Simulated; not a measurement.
# Optical spectrum of CdH2S2 (model structure), level by level

How far do the settings move the optical read-outs of CdH2S2 (model structure)? The structure is a model built here, which may or may not match a known phase.

Method: DFT, PBE, plane-wave PAW, default files, scalar-relativistic, independent-particle optical response without local fields.

## 1. Set-up

The cell holds 5 atoms: 1 Cd, 2 S and 2 H. Cell: a = 4.330 Å, b = 4.330 Å, c = 33.753 Å, α = 90.0°, β = 90.0°, γ = 59.1°. All O replaced by S in a single layer of CdH2O2. Vacuum lies along c. The height across the vacuum is the one that the program set for its solve, not the one typed.

## 2. Relaxation

Spectra hang on bond lengths, so the cell is first brought to its minimum.

This step: DFT, PBE, plane-wave PAW, default files, scalar-relativistic, relaxation.

input.yaml

```yaml
crystal:
  lattice:
    - [4.33039271, 0.0, 0.0]
    - [2.22193568, 3.71689425, 0.0]
    - [0.0, 0.0, 20.12061827]
  atoms:
    - { symbol: Cd, position: [0.31739198, 0.32824498, 0.5] }
    - { symbol: S, position: [0.0, 0.0, 0.56778171] }
    - { symbol: S, position: [0.64563695, 0.64563695, 0.43221829] }
    - { symbol: H, position: [0.09091684, 0.91059284, 0.62366516] }
    - { symbol: H, position: [0.73504411, 0.55472011, 0.37633484] }
  periodic: [true, true, false]
kpoints:
  mp_grid: { grid: [7, 7, 1] }
scf:
  occupations: { method: fermi_dirac, width: 0.05 }
hamiltonian:
  xc: pbe
  pseudopotentials: { kind: paw }
output:
  forces: true
  stress: true
relax:
  f_tol: 0.02
  max_steps: 50
  cell: {}
```

Command:

```console
> dft run input.yaml --threads 4 --pin off --max-ram 8192MiB --backend cpu --events-out ev --progress --plain --runs-dir out
```

Numbers of over 12 decimals in the logs are rounded to 6 here.

Output:

```text
[...]
cell:  # Å, volume = 519.3044 Å³
    - [4.172504, -0.105502, 0]
    - [2.050367, 3.635507, 0]
    - [0, 0, 33.752878]
  atoms:
    - { symbol: Cd, position: [0.354637, 0.291000, 0.298058] }
    - { symbol: S, position: [0.023770, -0.043684, 0.335249] }
    - { symbol: S, position: [0.689321, 0.621867, 0.260867] }
    - { symbol: H, position: [0.041452, 0.965827, 0.375242] }
    - { symbol: H, position: [0.679810, 0.604185, 0.220874] }
[key lines of the parts left out:]
SCF converged after 6 iterations
Free energy (F): -10091.614400 eV
Fermi energy:    -3.616578 eV
P = ½ c Tr σ = 0.0061 N/m
```

The job ended after 16 s (4 threads of AMD EPYC 9R45, shared host; peak memory 0.87 GiB; 58 s of CPU time).

With the open boundary the program solves in a cell lengthened to 33.8 Å along the normal; volumes below are of that cell.

Step by step:

```
step  energy less that of the first step (eV)  largest force component (eV/Å)  volume (Å³)
   1                                   0.0000                          6.5647       543.27
   2                                  -0.8908                          1.8805       535.11
   3                                  -0.8562                          1.4708       529.49
   4                                  -0.9948                          0.7754       529.54
   5                                  -1.0346                          0.2394       524.23
   6                                  -1.0436                          0.1421       522.20
   7                                  -1.0533                          0.0861       519.91
   8                                  -1.0556                          0.2740       516.59
   9                                  -1.0600                          0.0088       519.30
 10*                                  -1.0585                          0.0090       519.30
```

Relaxation steps marked * repeat the geometry before them on a plane-wave basis chosen anew for their cell, so energy and pressure can jump there. Relaxation step 3 was tried and not accepted.

Forces are held to the 2 operations that the run works with; a distortion that breaks them can't arise in this run.

| cell as run | before | after | change |
| --- | --- | --- | --- |
| a (Å) | 4.330 | 4.174 | -3.6 % |
| b (Å) | 4.330 | 4.174 | -3.6 % |
| γ (°) | 59.13 | 62.03 | +4.9 % |

The atoms that moved most (Å, along periodic axes as changes of fractional coordinates times the final cell, across vacuum about the mean position):

```csv
atom,dx,dy,dz,length
H5,-0.129,0.186,-0.117,0.255
H4,-0.093,0.206,0.117,0.255
S3,0.134,-0.091,0.109,0.195
S2,0.010,-0.161,-0.109,0.195
Cd1,0.079,-0.139,0.000,0.160
```

Final coordinates:

```xyz
5
Lattice="4.1725 -0.1055 0.0000 2.0504 3.6355 0.0000 0.0000 0.0000 33.7529" Properties=species:S:1:pos:R:3
Cd    2.0764    1.0205   10.0603
S     0.0096   -0.1613   11.3156
S     4.1513    2.1881    8.8050
H     2.1533    3.5069   12.6655
H     4.0753    2.1248    7.4551
```

The relaxation ends with a largest force component of 0.0090 eV/Å.

## 3. Spectrum

With the density converged, the vertical transitions are summed over the zone.

This step: DFT, PBE, plane-wave PAW, default files, scalar-relativistic, independent-particle optical response without local fields.

input.yaml

```yaml
crystal:
  lattice:
    - [4.1725035317, -0.1055021057, 0.0]
    - [2.0503669983, 3.6355070607, 0.0]
    - [0.0, 0.0, 20.21]
  atoms:
    - { symbol: Cd, position: [0.3546367692, 0.2910001828, 0.5] }
    - { symbol: S, position: [0.0237698573, -0.0436843602, 0.562113188] }
    - { symbol: S, position: [0.6893213122, 0.6218670947, 0.437886812] }
    - { symbol: H, position: [0.04145209, 0.9658271006, 0.6289058883] }
    - { symbol: H, position: [0.6798098514, 0.604184862, 0.3710941117] }
kpoints:
  mp_grid: { grid: [7, 7, 1] }
scf:
  occupations: { method: fixed }
hamiltonian:
  xc: pbe
  pseudopotentials: { kind: paw }
output:
  optics:
    e_range: [0, 12]
    de: 0.05
    sigma: 0.1
    nscf_kmesh: { grid: [10, 10, 1] }
    bands: { spectra_wanted_up_to: 12 }
```

Output:

```text
[...]
Crystal: 5 atoms, lattice volume = 310.941 Å³
Basis set: ecut = 420 eV, 6011 PW (Γ)
Bands: 22, of which v1, the nominal top of the filled ones, is band 17 counted from 1 (16 counted from 0)
[...]
k-points: 16 of 49 (time reversal used)
[...]
SCF 1 converged in 10 iterations: F = -10091.614498 eV  dr2 = 1.55e-12
[...]
SCF converged after 10 iterations
Free energy (F): -10091.614498 eV
[...]
Fermi energy:    -2.240411 eV
[...]
(head of the table of spectra)
# eps_inf(xx yy zz) = 2.204121 2.199059 1.996174
# eps_inf_bands = all
# eps_inf_summed_bands(xx yy zz) = 2.166227 2.161049 1.962256
# eps_inf_completed(xx yy zz) = 2.204121 2.199059 1.996174
# k_sum = mesh_cells
# eps2_relative_error = 0.0015
# eps_inf_relative_error = 0.0041
# f_sum_n_eff(xx yy zz) = 15.200966 15.182390 15.983834 of n_electrons = 34.000000
# f_sum_n_eff_momentum_only(xx yy zz) = 16.476183 16.449357 17.623656
# n_bands = 59
# n_bands_set_by = photon_energy
# valid_up_to_ev = 16.647241
# evaluated_top_ev = 119.700000
# all_electron_strengths = true
# band_completion = completed
# lanczos_steps = 8
# wanted_up_to_ev = 12.000000
# change_inside_cells = 0.0003 (estimated)
```

It took 15 s on 4 threads; peak memory 1.3 GiB.

This step gave:

- static polarisability along x: 1.937 Å
- onset (0.5 % absorbance, or the direct gap if higher): 2.684 eV
- strongest absorbance peak: 5.229 eV
- peak absorbance: 16.64 %
- least direct gap on the mesh: 2.545 eV
- bands summed: 59
- spectra valid up to: 16.65 eV
- program's estimate of the k-sum error in Im epsilon: 0.15 %
- electrons in the f-sum: 15.20

The absorbance of the free sheet has structure finer than the step of the table below, so its rows give means over 0.5 eV, whole bins alone (the curve runs from 0 to 12 eV). Peaks (eV: height): E ∥ x 5.25: 16.5, 6.85: 10.5, 11.80: 7.98; E ∥ y 5.25: 16.3, 6.85: 10.6, 11.55: 8.13.

Absorbance of the free sheet against photon energy; means over each step:

```
photon energy (eV)  E ∥ x (%)  E ∥ y (%)
               2.0          0          0
               2.5      0.169      0.227
               3.0       2.11       2.12
               3.5       2.37       2.38
               4.0       3.94       3.64
               4.5       7.55       7.55
               5.0       10.4       10.5
               5.5       10.5       10.1
               6.0       5.86       5.67
               6.5       8.13       8.56
               7.0       9.35       9.56
               7.5       7.78       8.06
               8.0       8.45       8.12
               8.5       8.19       8.03
               9.0       8.13       7.91
               9.5       6.83       6.79
              10.0       6.35       6.33
              10.5       5.38       5.56
              11.0       4.87       4.97
              11.5       6.93       7.15
```

## 4. Coarser mesh, 6×6×1

A change of the response mesh tests the sum over the zone.

input.yaml: that of step 3 with these lines changed.

```diff
@@ -23,3 +23,3 @@
     sigma: 0.1
-    nscf_kmesh: { grid: [10, 10, 1] }
+    nscf_kmesh: { grid: [6, 6, 1] }
     bands: { spectra_wanted_up_to: 12 }
```

Output:

```text
[...]
Crystal: 5 atoms, lattice volume = 310.941 Å³
Basis set: ecut = 420 eV, 6011 PW (Γ)
Bands: 22, of which v1, the nominal top of the filled ones, is band 17 counted from 1 (16 counted from 0)
[...]
k-points: 16 of 49 (time reversal used)
[...]
SCF 1 converged in 10 iterations: F = -10091.614498 eV  dr2 = 1.55e-12
[...]
SCF converged after 10 iterations
Free energy (F): -10091.614498 eV
[...]
Fermi energy:    -2.240411 eV
[...]
(head of the table of spectra)
# eps_inf(xx yy zz) = 2.204167 2.199068 1.996146
# eps_inf_bands = all
# eps_inf_summed_bands(xx yy zz) = 2.166315 2.161151 1.962316
# eps_inf_completed(xx yy zz) = 2.204167 2.199068 1.996146
# k_sum = mesh_cells
# eps2_relative_error = 0.0011
# eps_inf_relative_error = 0.0042
# f_sum_n_eff(xx yy zz) = 15.204677 15.186464 15.985609 of n_electrons = 34.000000
# f_sum_n_eff_momentum_only(xx yy zz) = 16.474504 16.446451 17.624732
# n_bands = 59
# n_bands_set_by = photon_energy
# valid_up_to_ev = 16.615555
# evaluated_top_ev = 119.750000
# all_electron_strengths = true
# band_completion = completed
# lanczos_steps = 8
# wanted_up_to_ev = 12.000000
# change_inside_cells = 0.0005 (estimated)
```

It took 8 s on 4 threads; peak memory 1.2 GiB; 30 s of CPU time.

Read-outs, printed or worked out from the files:

| Quantity | Value |
| --- | --- |
| spectra valid up to | 16.62 eV |
| program's estimate of the k-sum error in Im epsilon | 0.11 % |

The runs together, line E ∥ x. Absorbance of the free sheet, E ∥ x against photon energy; read off at these points:

| photon energy (eV) | base run (%) | coarser mesh, 6×6×1 (%) |
| --- | --- | --- |
| 2.250 | 0 | 0 |
| 2.500 | 0.0390 | 0.0382 |
| 2.750 | 0.709 | 0.708 |
| 3.000 | 2.59 | 2.59 |
| 3.250 | 2.55 | 2.54 |
| 3.500 | 2.40 | 2.40 |
| 3.750 | 2.14 | 2.13 |
| 4.000 | 4.34 | 4.33 |
| 4.250 | 6.23 | 6.24 |
| 4.500 | 8.20 | 8.22 |
| 4.750 | 7.13 | 7.11 |
| 5.000 | 9.01 | 9.01 |
| 5.250 | 16.5 | 16.5 |
| 5.500 | 9.76 | 9.76 |
| 5.750 | 7.42 | 7.42 |
| 6.000 | 5.57 | 5.58 |
| 6.250 | 5.53 | 5.52 |
| 6.500 | 8.35 | 8.35 |
| 6.750 | 9.55 | 9.55 |
| 6.850 | 10.5 | 10.5 |
| 7.000 | 8.80 | 8.80 |
| 7.250 | 8.53 | 8.54 |
| 7.500 | 7.81 | 7.81 |
| 7.750 | 7.34 | 7.31 |
| 8.000 | 8.79 | 8.79 |
| 8.150 | 9.04 | 9.04 |
| 8.250 | 8.56 | 8.57 |
| 8.500 | 8.34 | 8.36 |
| 8.750 | 7.89 | 7.88 |
| 9.000 | 8.87 | 8.88 |
| 9.250 | 6.58 | 6.59 |
| 9.500 | 7.75 | 7.74 |
| 9.550 | 7.89 | 7.88 |
| 9.750 | 5.77 | 5.77 |
| 10.000 | 6.56 | 6.56 |
| 10.250 | 6.25 | 6.27 |
| 10.500 | 5.37 | 5.36 |
| 10.750 | 4.72 | 4.74 |
| 11.000 | 4.65 | 4.61 |
| 11.250 | 5.43 | 5.44 |
| 11.500 | 7.32 | 7.32 |
| 11.750 | 7.82 | 7.84 |
| 11.800 | 7.98 | 7.99 |
| 12.000 | 7.24 | 7.24 |

The static polarisability stays at 1.94 Å, the least direct gap stays at 2.55 eV, the onset stays at 2.68 eV and the strongest peak stays at 5.23 eV, in 55 % of the base run's time.

## 5. Functional LDA

The cell stays as it is, so only the potential changes with the functional.

This step: DFT, LDA, plane-wave PAW, default files, scalar-relativistic, independent-particle optical response without local fields.

input.yaml: that of step 4 with these lines changed.

```diff
@@ -16,3 +16,3 @@
 hamiltonian:
-  xc: pbe
+  xc: lda
   pseudopotentials: { kind: paw }
@@ -23,3 +23,3 @@
     sigma: 0.1
-    nscf_kmesh: { grid: [6, 6, 1] }
+    nscf_kmesh: { grid: [10, 10, 1] }
     bands: { spectra_wanted_up_to: 12 }
```

Output:

```text
[...]
Crystal: 5 atoms, lattice volume = 310.941 Å³
Basis set: ecut = 420 eV, 6011 PW (Γ)
Bands: 22, of which v1, the nominal top of the filled ones, is band 17 counted from 1 (16 counted from 0)
[...]
k-points: 16 of 49 (time reversal used)
[...]
SCF 1 converged in 10 iterations: F = -9889.097615 eV  dr2 = 8.41e-13
[...]
SCF converged after 10 iterations
Free energy (F): -9889.097615 eV
[...]
Fermi energy:    -2.389588 eV
[...]
(head of the table of spectra)
# eps_inf(xx yy zz) = 2.317812 2.312825 2.040843
# eps_inf_bands = all
# eps_inf_summed_bands(xx yy zz) = 2.280025 2.274912 2.006860
# eps_inf_completed(xx yy zz) = 2.317812 2.312825 2.040843
# k_sum = mesh_cells
# eps2_relative_error = 0.0004
# eps_inf_relative_error = 0.0041
# f_sum_n_eff(xx yy zz) = 15.279760 15.261128 16.027012 of n_electrons = 34.000000
# f_sum_n_eff_momentum_only(xx yy zz) = 16.609789 16.582297 17.729749
# n_bands = 59
# n_bands_set_by = photon_energy
# valid_up_to_ev = 16.576014
# evaluated_top_ev = 119.500000
# all_electron_strengths = true
# band_completion = completed
# lanczos_steps = 8
# wanted_up_to_ev = 12.000000
# change_inside_cells = 0.0003 (estimated)
```

It took 15 s on 4 threads; peak memory 1.3 GiB; 56 s of CPU time.

Read-outs, printed or worked out from the files:

```
static polarisability along x                         : 2.119 Å
onset (0.5 % absorbance, or the direct gap if higher) : 2.476 eV
strongest absorbance peak                             : 5.036 eV
peak absorbance                                       : 16.70 %
least direct gap on the mesh                          : 2.328 eV
spectra valid up to                                   : 16.58 eV
program's estimate of the k-sum error in Im epsilon   : 0.04 %
electrons in the f-sum                                : 15.28
```

The runs together, line E ∥ x. Absorbance of the free sheet, E ∥ x against photon energy; read off at these points:

```
photon energy (eV)  base run (%)  functional LDA (%)
             2.000             0                   0
             2.250             0              0.0151
             2.500        0.0390               0.573
             2.750         0.709                2.45
             3.000          2.59                2.68
             3.250          2.55                2.52
             3.500          2.40                2.27
             3.750          2.14                4.35
             4.000          4.34                4.64
             4.250          6.23                9.16
             4.500          8.20                8.43
             4.750          7.13                8.58
             5.000          9.01                16.2
             5.050          10.2                16.6
             5.250          16.5                10.1
             5.500          9.76                7.86
             5.750          7.42                6.65
             6.000          5.57                4.50
             6.250          5.53                8.46
             6.500          8.35                8.66
             6.750          9.55                8.99
             6.850          10.5                8.71
             7.000          8.80                9.87
             7.250          8.53                7.75
             7.500          7.81                7.71
             7.750          7.34                7.78
             8.000          8.79                9.00
             8.150          9.04                8.63
             8.250          8.56                8.44
             8.500          8.34                8.80
             8.750          7.89                8.25
             9.000          8.87                7.54
             9.250          6.58                5.99
             9.500          7.75                7.26
             9.550          7.89                6.58
             9.750          5.77                5.78
            10.000          6.56                6.80
            10.250          6.25                5.86
            10.500          5.37                5.23
            10.750          4.72                4.41
            11.000          4.65                4.68
            11.250          5.43                5.98
            11.500          7.32                7.77
            11.750          7.82                7.05
            11.800          7.98                6.91
            12.000          7.24                6.92
```

The static polarisability goes from 1.94 to 2.12 Å, the least direct gap goes from 2.55 to 2.33 eV, the onset goes from 2.68 to 2.48 eV and the strongest peak goes from 5.23 to 5.04 eV, at about the same cost.

(Continued in part 2 of 2.)

[Logs are printed without paths, hosts, clocks, repeated set-up lines and the standing remarks that a program may print on its own settings, such as how far it seeks lower states.]

[Hosts, paths, dates, database ids (printed as entryN), source tags and the programs' standing remarks are cut or masked in the printed files.]
